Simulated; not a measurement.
## N_i (6-fold void) (−2) in a 54-atom cell of AlN (F-43m)

One charge state (−2) of a self-interstitial in AlN (F-43m), run in a cell of 54 host atoms with 1 N put in.

Program: an electronic-structure code. Level of theory: plane-wave PAW DFT, r2SCAN; relaxation and single points of a defect supercell at fixed charge in a uniform background. Results are calculated unless marked as measured.

### Step 1. Set-up

The cell holds 55 atoms: 27 Al and 28 N. Its edges and angles: a = 9.269 Å, b = 9.269 Å, c = 9.269 Å, α = 60.0°, β = 60.0°, γ = 60.0°. It derives from AlN (space group F-43m). Nearest the centre at fractional (0.875, 0.208, 0.208): N55 at 0.00 Å, N2 at 1.81 Å, Al3 at 1.81 Å, Al7 at 1.81 Å, N44 at 1.81 Å, N40 at 1.81 Å, Al45 at 1.81 Å, N38 at 2.84 Å. The cell carries charge −2.

Structure file:

```xyz
55
Lattice="0.0000 6.5542 6.5542 6.5542 0.0000 6.5542 6.5542 6.5542 0.0000" Properties=species:S:1:pos:R:3 pbc="T T T"
Al    0.0000    0.0000    0.0000
N     1.0924    1.0924    1.0924
Al    2.1847    2.1847    0.0000
N     3.2771    3.2771    1.0924
Al    4.3695    4.3695    0.0000
N     5.4618    5.4618    1.0924
Al    2.1847    0.0000    2.1847
N     3.2771    1.0924    3.2771
Al    4.3695    2.1847    2.1847
N     5.4618    3.2771    3.2771
Al    6.5542    4.3695    2.1847
N     7.6466    5.4618    3.2771
Al    4.3695    0.0000    4.3695
N     5.4618    1.0924    5.4618
Al    6.5542    2.1847    4.3695
N     7.6466    3.2771    5.4618
Al    8.7389    4.3695    4.3695
N     9.8313    5.4618    5.4618
Al    0.0000    2.1847    2.1847
N     1.0924    3.2771    3.2771
Al    2.1847    4.3695    2.1847
N     3.2771    5.4618    3.2771
Al    4.3695    6.5542    2.1847
N     5.4618    7.6466    3.2771
Al    2.1847    2.1847    4.3695
N     3.2771    3.2771    5.4618
Al    4.3695    4.3695    4.3695
N     5.4618    5.4618    5.4618
Al    6.5542    6.5542    4.3695
N     7.6466    7.6466    5.4618
Al    4.3695    2.1847    6.5542
N     5.4618    3.2771    7.6466
Al    6.5542    4.3695    6.5542
N     7.6466    5.4618    7.6466
Al    8.7389    6.5542    6.5542
N     9.8313    7.6466    7.6466
Al    0.0000    4.3695    4.3695
N     1.0924    5.4618    5.4618
Al    2.1847    6.5542    4.3695
N     3.2771    7.6466    5.4618
Al    4.3695    8.7389    4.3695
N     5.4618    9.8313    5.4618
Al    2.1847    4.3695    6.5542
N     3.2771    5.4618    7.6466
Al    4.3695    6.5542    6.5542
N     5.4618    7.6466    7.6466
Al    6.5542    8.7389    6.5542
N     7.6466    9.8313    7.6466
Al    4.3695    4.3695    8.7389
N     5.4618    5.4618    9.8313
Al    6.5542    6.5542    8.7389
N     7.6466    7.6466    9.8313
Al    8.7389    8.7389    8.7389
N     9.8313    9.8313    9.8313
N     2.7309    7.1004    7.1004
```

Screening for the image-charge correction: ε∞ = 4.64, ε0 = 8.51, computed on the host (DFPT, PBEsol, on the r2SCAN cell), and a cell off the functional's own equilibrium shifts the ionic part.

The cell's shortest repeat is 9.3 Å.

Spin is on, and the cell's moment is fixed at 1 μB.

### Step 2. Relaxation, r2SCAN

Each atom starts 0.05 Å or so off its site in a random direction: a symmetric start keeps its symmetry, and would miss off-centre moves and Jahn–Teller distortions. Forces are taken at one point at (¼, ¼, ¼). The cell holds 2 electrons more than the neutral one, with a uniform background that keeps it neutral on the whole. The electron count is odd, so at least one spin is unpaired; this run locks the moment at 1 μB.

qm2_M1.relax/input.yaml reads:

```yaml
crystal:
  lattice:
    - [0.0, 6.55418986, 6.55418986]
    - [6.55418986, 0.0, 6.55418986]
    - [6.55418986, 6.55418986, 0.0]
  atoms:
    - { symbol: Al, position: [0.0, 0.0, 0.0] }
    - { symbol: "N", position: [0.08333333, 0.08333333, 0.08333333] }
    - { symbol: Al, position: [0.0, 0.0, 0.33333333] }
    - { symbol: "N", position: [0.08333333, 0.08333333, 0.41666667] }
    - { symbol: Al, position: [0.0, 0.0, 0.66666667] }
    - { symbol: "N", position: [0.08333333, 0.08333333, 0.75] }
    - { symbol: Al, position: [0.0, 0.33333333, 0.0] }
    - { symbol: "N", position: [0.08333333, 0.41666667, 0.08333333] }
    - { symbol: Al, position: [0.0, 0.33333333, 0.33333333] }
    - { symbol: "N", position: [0.08333333, 0.41666667, 0.41666667] }
    - { symbol: Al, position: [0.0, 0.33333333, 0.66666667] }
    - { symbol: "N", position: [0.08333333, 0.41666667, 0.75] }
    - { symbol: Al, position: [0.0, 0.66666667, 0.0] }
    - { symbol: "N", position: [0.08333333, 0.75, 0.08333333] }
    - { symbol: Al, position: [0.0, 0.66666667, 0.33333333] }
    - { symbol: "N", position: [0.08333333, 0.75, 0.41666667] }
    - { symbol: Al, position: [0.0, 0.66666667, 0.66666667] }
    - { symbol: "N", position: [0.08333333, 0.75, 0.75] }
    - { symbol: Al, position: [0.33333333, 0.0, 0.0] }
    - { symbol: "N", position: [0.41666667, 0.08333333, 0.08333333] }
    - { symbol: Al, position: [0.33333333, 0.0, 0.33333333] }
    - { symbol: "N", position: [0.41666667, 0.08333333, 0.41666667] }
    - { symbol: Al, position: [0.33333333, 0.0, 0.66666667] }
    - { symbol: "N", position: [0.41666667, 0.08333333, 0.75] }
    - { symbol: Al, position: [0.33333333, 0.33333333, 0.0] }
    - { symbol: "N", position: [0.41666667, 0.41666667, 0.08333333] }
    - { symbol: Al, position: [0.33333333, 0.33333333, 0.33333333] }
    - { symbol: "N", position: [0.41666667, 0.41666667, 0.41666667] }
    - { symbol: Al, position: [0.33333333, 0.33333333, 0.66666667] }
    - { symbol: "N", position: [0.41666667, 0.41666667, 0.75] }
    - { symbol: Al, position: [0.33333333, 0.66666667, 0.0] }
    - { symbol: "N", position: [0.41666667, 0.75, 0.08333333] }
    - { symbol: Al, position: [0.33333333, 0.66666667, 0.33333333] }
    - { symbol: "N", position: [0.41666667, 0.75, 0.41666667] }
    - { symbol: Al, position: [0.33333333, 0.66666667, 0.66666667] }
    - { symbol: "N", position: [0.41666667, 0.75, 0.75] }
    - { symbol: Al, position: [0.66666667, 0.0, 0.0] }
    - { symbol: "N", position: [0.75, 0.08333333, 0.08333333] }
    - { symbol: Al, position: [0.66666667, 0.0, 0.33333333] }
    - { symbol: "N", position: [0.75, 0.08333333, 0.41666667] }
    - { symbol: Al, position: [0.66666667, 0.0, 0.66666667] }
    - { symbol: "N", position: [0.75, 0.08333333, 0.75] }
    - { symbol: Al, position: [0.66666667, 0.33333333, 0.0] }
    - { symbol: "N", position: [0.75, 0.41666667, 0.08333333] }
    - { symbol: Al, position: [0.66666667, 0.33333333, 0.33333333] }
    - { symbol: "N", position: [0.75, 0.41666667, 0.41666667] }
    - { symbol: Al, position: [0.66666667, 0.33333333, 0.66666667] }
    - { symbol: "N", position: [0.75, 0.41666667, 0.75] }
    - { symbol: Al, position: [0.66666667, 0.66666667, 0.0] }
    - { symbol: "N", position: [0.75, 0.75, 0.08333333] }
    - { symbol: Al, position: [0.66666667, 0.66666667, 0.33333333] }
    - { symbol: "N", position: [0.75, 0.75, 0.41666667] }
    - { symbol: Al, position: [0.66666667, 0.66666667, 0.66666667] }
    - { symbol: "N", position: [0.75, 0.75, 0.75] }
    - { symbol: "N", position: [0.875, 0.208333, 0.208333] }
  host:
    repeats: [3, 3, 3]
    atoms:
      - { symbol: Al, position: [0.0, 0.0, 0.0] }
      - { symbol: "N", position: [0.25, 0.25, 0.25] }
total_charge: -2
basis:
  ecutwfc: 500
  xc_grid: 2
hamiltonian:
  xc: r2scan
  pseudopotentials: { kind: paw, paw: { folder: soft_1 } }
kpoints:
  mp_grid: { grid: [1, 1, 1], shift: [0.25, 0.25, 0.25] }
magnetization:
  spin_polarized: true
  initial_magnetization: 1
  spin_locking: { lock_magnetization: hard }
scf:
  occupations: { method: fixed }
  max_iter: 100
output:
  forces: true
  charged_corrections:
    epsilon: 4.64
    static_epsilon: 8.51
    defect_position: [0.875, 0.208333, 0.208333]
relax:
  f_tol: 0.02
  max_steps: 80
  random_displacement: { amplitude: 0.05, seed: 8677 }
checkpoint:
  write: "../qm2_M1.relax.run"
  compress: false
  write_wavefunctions: true
  write_every: 100000
```

Started as:

```
dft run input.yaml --threads 4 --pin off --max-ram 7536MiB --backend cpu --events-out ev --progress --plain --runs-dir out
```

Numbers of over 12 decimals in the logs are rounded to 6 here.

Output:

```text
[... repeated set-up lines and file paths are left out, and long positions are rounded to six places ...]
Warning: This run holds its total moment fixed (magnetization.spin_locking.lock_magnetization: hard) and mixes its density by anderson or broyden (scf.mixing.algorithm, typed or taken by auto). [...]
Engine: dft, x86_64-unknown-linux-gnu
Pseudopotentials: kind: paw
Pseudopotential: Al, paw, valence charge 3, recommended cutoff 500 eV (meta_gga), soft_1/Al.paw
Pseudopotential: N, paw, valence charge 5, recommended cutoff 500 eV (meta_gga), soft_1/N.paw
Functional definition: r2SCAN
  parameter k0 = 0.174
  parameter k1 = 0.065
  parameter a1 = 4.9479
  exchange = r2scan_x(k0 = k0, k1 = k1, a1 = a1)
  correlation = r2scan_c
Crystal: 55 atoms, lattice volume = 563.102 Å³
Basis set: ecut = 500 eV, 14331 PW (Γ), exchange–correlation on 144×144×144 points (8 copies of the dense FFT grid, shifted against one another)
Bands: 167, of which v1, the nominal top of the filled ones, is band 112 counted from 1 (111 counted from 0)
Symmetry: 1 space group operations
k-points: 1
Non-local potential: Al, projectors of the file, l = 0: 2, l = 1: 2, l = 2: 1
Non-local potential: N, projectors of the file, l = 0: 2, l = 1: 2, l = 2: 1
PAW form: soft (Blöchl's): semilocal exchange-correlation on the pseudo side does not see the compensation charge
PAW frozen core: Al, regenerated for the run's functional (the file was generated under x = pbe(κ = 0.804, μ = 0.219515), c = pbe(β = 0.066725))
PAW frozen core: N, regenerated for the run's functional (the file was generated under x = pbe(κ = 0.804, μ = 0.219515), c = pbe(β = 0.066725))
PAW one-centre angular grid: Al, 302 points (default); XC on 160 Gauss nodes
PAW one-centre angular grid: N, 302 points (default); XC on 160 Gauss nodes
Initial density: superposition of atomic densities (chi_scale 0.1, normalization cell, long waves kept (reshape's long-wave potential 0.16 eV rms))
Starting moments: Σ|m| = 1 μB on 55 of 55 sites
Initial wavefunctions: pseudopotential atomic-orbital guess
Functional: x = r2scan, c = r2scan; τ floored in thin density (d = 2e-4 eV/Å³)
SCF iter   1: F=—  HF=-25440.420964 eV  |F-HF|=—  |Δ(HF+E_count)|=         —  Δρ=6.59e-2 (↑6.59e-2 ↓6.46e-2)  dr2=1.19e2  dr2_τ=3.73e0  dr2_m=3.26e-1  M=1.000 μB ∫|m|=1.011 μB  β_m=1.20  ethr=3.10e-3  ⟨swp⟩=5.0  Hψ=1078  notcnv=0  defer=102
preconditioner: auto → Resta (q_TF=auto, 2.338 Å⁻¹)  ε∞=3.4  [insulator: Δε(μ)=0.653 eV  Ē_g=15.236 eV  n_scr=112 (ndim 8)  ℏωp=23.4 eV  f_vac=0.000  ε∞_Penn≈3.4]
spin=Collinear: Resta preconditioning applied to the charge; magnetization (m = ρ↑ − ρ↓) channel mixes plain (no charge-response kernel on spin).
SCF iter   2: F=—  HF=-25419.120108 eV  |F-HF|=—  |Δ(HF+E_count)|=    2.13e1  Δρ=3.39e-2 (↑3.39e-2 ↓3.38e-2)  dr2=3.13e1  dr2_τ=2.82e-1  dr2_m=1.24e-2  M=1.000 μB ∫|m|=1.148 μB  β_m=1.20  ethr=3.10e-3  ⟨swp⟩=3.0  Hψ=585  notcnv=0  defer=106  κ⁻¹=1.0e0(r=1)
SCF iter   3: F=—  HF=-25416.385006 eV  |F-HF|=—  |Δ(HF+E_count)|=    2.74e0  Δρ=1.81e-2 (↑1.81e-2 ↓1.79e-2)  dr2=5.26e0  dr2_τ=4.63e-2  dr2_m=9.23e-3  M=1.000 μB ∫|m|=1.257 μB  β_m=1.20  ethr=3.10e-3  ⟨swp⟩=2.5  Hψ=526  notcnv=0  defer=104  κ⁻¹=6.2e-2(r=2)
SCF iter   4: F=—  HF=-25416.769428 eV  |F-HF|=—  |Δ(HF+E_count)|=   3.84e-1  Δρ=1.23e-2 (↑1.23e-2 ↓1.22e-2)  dr2=2.22e0  dr2_τ=4.21e-2  dr2_m=1.33e-2  M=1.000 μB ∫|m|=1.259 μB  β_m=1.20  ethr=2.36e-3  ⟨swp⟩=2.5  Hψ=392  notcnv=0  defer=104  κ⁻¹=4.7e-2(r=3)
SCF iter   5: F=—  HF=-25416.814184 eV  |F-HF|=—  |Δ(HF+E_count)|=   4.48e-2  Δρ=8.37e-3 (↑8.37e-3 ↓8.32e-3)  dr2=8.13e-1  dr2_τ=1.21e-2  dr2_m=9.01e-4  M=1.000 μB ∫|m|=1.264 μB  β_m=1.20  ethr=9.96e-4  ⟨swp⟩=1.5  Hψ=351  notcnv=0  defer=107  κ⁻¹=3.9e-3(r=4)
SCF iter   6: F=—  HF=-25416.888944 eV  |F-HF|=—  |Δ(HF+E_count)|=   7.48e-2  Δρ=1.56e-3 (↑1.41e-3 ↓1.56e-3)  dr2=3.85e-2  dr2_τ=7.15e-4  dr2_m=5.64e-4  M=1.000 μB ∫|m|=1.299 μB  β_m=1.20  ethr=3.65e-4  ⟨swp⟩=2.0  Hψ=245  notcnv=0  defer=107  κ⁻¹=3.4e-4(r=5)
SCF iter   7: F=—  HF=-25416.894153 eV  |F-HF|=—  |Δ(HF+E_count)|=   5.21e-3  Δρ=7.58e-4 (↑7.58e-4 ↓7.41e-4)  dr2=7.68e-3  dr2_τ=1.27e-4  dr2_m=2.54e-5  M=1.000 μB ∫|m|=1.312 μB  β_m=1.20  ethr=1.73e-5  ⟨swp⟩=2.0  Hψ=550  notcnv=0  defer=107  κ⁻¹=3.2e-5(r=6)
SCF iter   8: F=—  HF=-25416.895981 eV  |F-HF|=—  |Δ(HF+E_count)|=   1.83e-3  Δρ=2.67e-4 (↑2.67e-4 ↓2.62e-4)  dr2=8.70e-4  dr2_τ=1.89e-5  dr2_m=1.43e-5  M=1.000 μB ∫|m|=1.333 μB  β_m=1.20  ethr=3.45e-6  ⟨swp⟩=2.0  Hψ=433  notcnv=0  defer=107  κ⁻¹=6.7e-6(r=7)
SCF iter   9: F=—  HF=-25416.896651 eV  |F-HF|=—  |Δ(HF+E_count)|=   6.70e-4  Δρ=9.46e-5 (↑9.46e-5 ↓8.96e-5)  dr2=1.59e-4  dr2_τ=1.62e-6  dr2_m=1.83e-6  M=1.000 μB ∫|m|=1.343 μB  β_m=1.20  ethr=3.90e-7  ⟨swp⟩=2.0  Hψ=462  notcnv=0  defer=107  κ⁻¹=1.5e-6(r=8)
SCF iter  10: F=—  HF=-25416.896754 eV  |F-HF|=—  |Δ(HF+E_count)|=   1.04e-4  Δρ=4.79e-5 (↑4.79e-5 ↓4.70e-5)  dr2=3.90e-5  dr2_τ=4.13e-7  dr2_m=1.04e-6  M=1.000 μB ∫|m|=1.347 μB  β_m=1.20  ethr=7.15e-8  ⟨swp⟩=2.0  Hψ=458  notcnv=0  defer=107  κ⁻¹=9.8e-7(r=8)
[...]
relax step  14: F+E_penalty+E_count = -25425.23714571 eV  Δ(F+E_penalty+E_count) = +2.477e-2 eV  max|allowed force component| = 4.466e-1 eV/Å  Δτ_max = 0.0375 Å  (7 SCF iters, dr2 threshold 4.05e-6 eV, rejected (line search))
relax step  15: F+E_penalty+E_count = -25425.26378923 eV  Δ(F+E_penalty+E_count) = -1.872e-3 eV  max|allowed force component| = 3.197e-2 eV/Å  Δτ_max = 0.0126 Å  (9 SCF iters, accepted)
relax step  16: F+E_penalty+E_count = -25425.26223159 eV  Δ(F+E_penalty+E_count) = +1.558e-3 eV  max|allowed force component| = 9.788e-2 eV/Å  Δτ_max = 0.0080 Å  (8 SCF iters, rejected (line search))
[...]
relax step  17: F+E_penalty+E_count = -25425.26394392 eV  Δ(F+E_penalty+E_count) = -1.547e-4 eV  max|allowed force component| = 5.906e-3 eV/Å  Δτ_max = 0.0021 Å  (8 SCF iters, accepted)
NSCF: frozen V_eff on 1 k-points
the band table was solved once a step of the walk had ended and its energy, with any forces and stress, was formed, with the checks that follow a solve (1933 applications of the Hamiltonian). They found nothing against the state; [...]
iter 1 solved again at ethr=6.54e-12 eV; its pass at ethr=3.10e-3 eV (dr2=1.46e-8 eV) is discarded
SCF iter   1: F=—  HF=-25425.263944 eV  |F-HF|=—  |Δ(HF+E_count)|=         —  Δρ=1.20e-6 (↑1.15e-6 ↓1.20e-6)  dr2=1.46e-8  dr2_τ=1.84e-10  dr2_m=6.33e-11  M=1.000 μB ∫|m|=1.157 μB  β_m=1.20  ethr=6.54e-12  ⟨swp⟩=1.0  Hψ=934  notcnv=0
SCF iter   2: F=-25425.263944 eV  HF=-25425.263944 eV  |F-HF|=5.75e-9  |Δ(HF+E_count)|=   4.69e-9  Δρ=8.68e-7 (↑8.60e-7 ↓8.68e-7)  dr2=8.05e-9  dr2_τ=9.92e-11  dr2_m=2.10e-12  M=1.000 μB ∫|m|=1.157 μB  ethr=6.53e-12  ⟨swp⟩=2.0  Hψ=565  notcnv=0
SCF 18 converged in 2 iterations: F = -25425.263944 eV  dr2 = 8.05e-9
NSCF: frozen V_eff on 1 k-points
the band table was solved once a step of the walk had ended and its energy, with any forces and stress, was formed, with the checks that follow a solve (1288 applications of the Hamiltonian). They found nothing against the state; [...]
SCF converged after 2 iterations
Stability not checked: this state was not tested for a lower state beside it, because the mixer in use, unlike msr1, does not test its closes by its own steps (another_mixer; see scf.mixing.algorithm and scf.lower_state_search)
Magnetization: 1.0000 μB (112.0000 up, 111.0000 down)
Absolute magnetization: 1.1601 μB (∫|ρ↑−ρ↓|, with the PAW one-centre terms)
Spin contamination: 0.0057 ħ² per cell (⟨S²⟩ above its minimum at these occupations)
Per-site moments (μB) at R_I (Å): [(6.697265106390867e-5, 0.742618), (-0.00133852, 0.739855), (0.00234467, 0.744645), [... 52 left out ...]
Free energy (F): -25425.263944 eV
Harris-Foulkes:  -25425.263944 eV  (|F-HF|=5.75e-9)
Internal energy: -25425.263944 eV  (E = F + TS)
E sigma→0 (E₀):  -25425.263944 eV
Fermi energy:    8.661766 (↑ 8.608643, ↓ 8.661766) eV
--- Per-component energies (eV) ---
  E_band       = 367.357328
  E_kinetic    = 4449.706383
  E_local      = -5916.867430  (includes V_loc(G=0)·N_el)
  E_nonlocal   = 1219.893377
  E_hartree    = 2215.766156
  E_xc         = -2684.117829
  E_vxc        = -3301.079992  (∫ρ·V_xc dr)
  E_paw        = -16470.280846  (= ΣΔE_a)
  E_vpaw       = -691.985523  (= ΣTr[D̂ρ^β])
  E_aug_tail   = -0.000059  (compensation charges beyond the density's cutoff)
  E_vtau       = 176.158275  (kinetic-family band-sum trace: ∫τ·v_τ [+ j·A + Jᵃ·Aᵃ] dr)
  E_ewald      = -8236.912964
  E_core_change = -2.450733  (= ΣΔE_core)
  E_smearing   = -0.000000  (= −TS)
  E_closure    = -0.000000  (closes the sum)
  E_deformation_potential = -34.785136  (in the stress; not in F)
  Σ components = -25425.263944   (vs F -25425.263944, Δ=0.00e0)
--- Forces (eV/Å), atoms counted from 1 ---
  atom   1  Al    -0.00001799     0.00060043    -0.00016043
  atom   2  N     -0.00283698    -0.00011771    -0.00026568
  atom   3  Al     0.00251869     0.00496910     0.00049562
  [... 3 atoms left out ...]
  atom   7  Al    -0.00070625    -0.00525810    -0.00148750
  [... 30 atoms left out ...]
  atom  38  N     -0.00053879     0.00005890    -0.00016449
  atom  39  Al    -0.00073876    -0.00061287    -0.00032949
  atom  40  N     -0.00009145    -0.00026980     0.00004271
  [... 3 atoms left out ...]
  atom  44  N     -0.00005319    -0.00270145    -0.00041585
  atom  45  Al     0.00050497    -0.00230552     0.00029581
  [... 9 atoms left out ...]
  atom  55  N     -0.00319549    -0.00272050     0.00556692
  max |Σ_I F_I| component: 1.95e-2 eV/Å
--- Charged-cell corrections in eV (Makov–Payne, q = -2.000 e, ε = 8.510) ---
  F (periodic)     = -25425.263944  (uncorrected; the corrections below are reported, never added to it)
  E_corr1          = +1.183667  (monopole, q²α_M/2εL)
  F Makov-Payne    = -25424.080277  (F + E_corr1; no measured alignment; for a localised charge, not one spread in a band: unchecked)
  no potential alignment in this run, which stands beside a crystal: run the host's input off dft write-host-input, and read the two finished runs by dft place-levels (neither reads a slab, a wire or a sheet, whose cell leaves a vacuum)
--- Band table (eV) ---
  k-point 0 ↑: bands = ["-9.0094", "-8.3157", "-7.9891", "-7.7554", [... 159 left out ...] "18.6997", "18.9031", "18.9233", "19.1832"]
  k-point 0 ↓: bands = ["-8.9307", "-8.1765", "-7.8075", "-7.7364", [... 159 left out ...] "18.7097", "18.9085", "18.9277", "19.2008"]
--- Relaxed structure (17 steps of the walk, 12 accepted, 0 SCFs on fresh bases) ---
  F+E_penalty+E_count = -25425.26394392 eV   max|allowed force component| = 5.906e-3 eV/Å
  atoms:
    - { symbol: Al, position: [0.002994, -0.006224, -0.003780] }
    - { symbol: N, position: [0.102108, 0.064067, 0.063726] }
    - { symbol: Al, position: [0.007546, 0.010178, 0.322417] }
    [... 3 atoms left out ...]
    - { symbol: Al, position: [-0.009971, 0.322473, 0.010804] }
    [... 30 atoms left out ...]
    - { symbol: N, position: [0.750847, 0.083316, 0.080595] }
    - { symbol: Al, position: [0.668521, 0.000987, 0.331165] }
    - { symbol: N, position: [0.743904, 0.076345, 0.421975] }
    [... 3 atoms left out ...]
    - { symbol: N, position: [0.731589, 0.434566, 0.063751] }
    - { symbol: Al, position: [0.677698, 0.340005, 0.322475] }
    [... 9 atoms left out ...]
    - { symbol: N, position: [0.915871, 0.248348, 0.249752] }
```

Run time: 6.2 min. Hardware: 4 threads of Intel Xeon Platinum 8259CL at 2.50GHz (Skylake/Cascade Lake), shared host; peak memory 1.9 GiB; 24 min of CPU time.

The steps of the relaxation:

| step | energy less that of the first step (eV) | largest force component (eV/Å) |
| --- | --- | --- |
| 1 | 0.0000 | 7.9927 |
| 2 | -4.0567 | 5.2708 |
| 3 | -6.2490 | 1.1010 |
| 4 | -6.8964 | 1.6361 |
| 5 | -7.5141 | 1.7126 |
| 6 | -8.0371 | 0.9445 |
| 7 | -8.0285 | 1.7023 |
| 8 | -8.2264 | 0.5129 |
| 9 | -8.3347 | 0.2233 |
| 10 | -8.2491 | 0.7751 |
| 11 | -8.3569 | 0.2260 |
| 12 | -8.2471 | 0.8409 |
| 13 | -8.3651 | 0.1199 |
| 14 | -8.3404 | 0.4466 |
| 15 | -8.3670 | 0.0320 |
| 16 | -8.3654 | 0.0979 |
| 17 | -8.3672 | 0.0059 |

Relaxation steps 7, 10, 12, 14, 16 were tried and not accepted.

The atoms that moved most (Å, from the sites as typed, ahead of the random displacement, the mean shift of all atoms taken out):

| atom | dx | dy | dz | length |
| --- | --- | --- | --- | --- |
| N55 | 0.539 | 0.539 | 0.528 | 0.927 |
| N2 | -0.250 | -0.006 | -0.006 | 0.250 |
| N44 | -0.006 | -0.250 | -0.006 | 0.250 |
| N46 | 0.235 | -0.012 | -0.010 | 0.235 |
| N4 | -0.012 | 0.235 | -0.010 | 0.235 |
| Al9 | -0.027 | -0.027 | -0.139 | 0.144 |
| Al7 | 0.005 | 0.005 | -0.139 | 0.139 |
| Al3 | 0.000 | -0.023 | 0.114 | 0.116 |

The largest force component ends at 0.0059 eV/Å, within the tolerance of 0.02 eV/Å. The energy fell by 8.37 eV, counted from the randomly displaced start.

Neighbours of N55 at the end:

| atom | distance (Å) |
| --- | --- |
| Al9 | 1.802 |
| Al3 | 1.805 |
| Al45 | 1.805 |
| Al7 | 1.811 |
| N40 | 2.254 |
| N8 | 2.271 |
| N4 | 2.427 |
| N46 | 2.427 |
| N44 | 2.427 |
| N2 | 2.427 |

(Part 1 of 2 ends here.)

[Logs are printed without paths, hosts, clocks, repeated set-up lines and the standing remarks that a program may print on its own settings, such as how far it seeks lower states.]

[Hosts, paths, dates, database ids (printed as entryN), source tags and the programs' standing remarks are cut or masked in the printed files.]

[A defect's name tells the site on which it was built; relaxed atoms can leave that site.]

[For some hosts the program warned that the k-mesh of the response run may be too coarse for force constants and the static dielectric constant; such warnings are not shown here.]
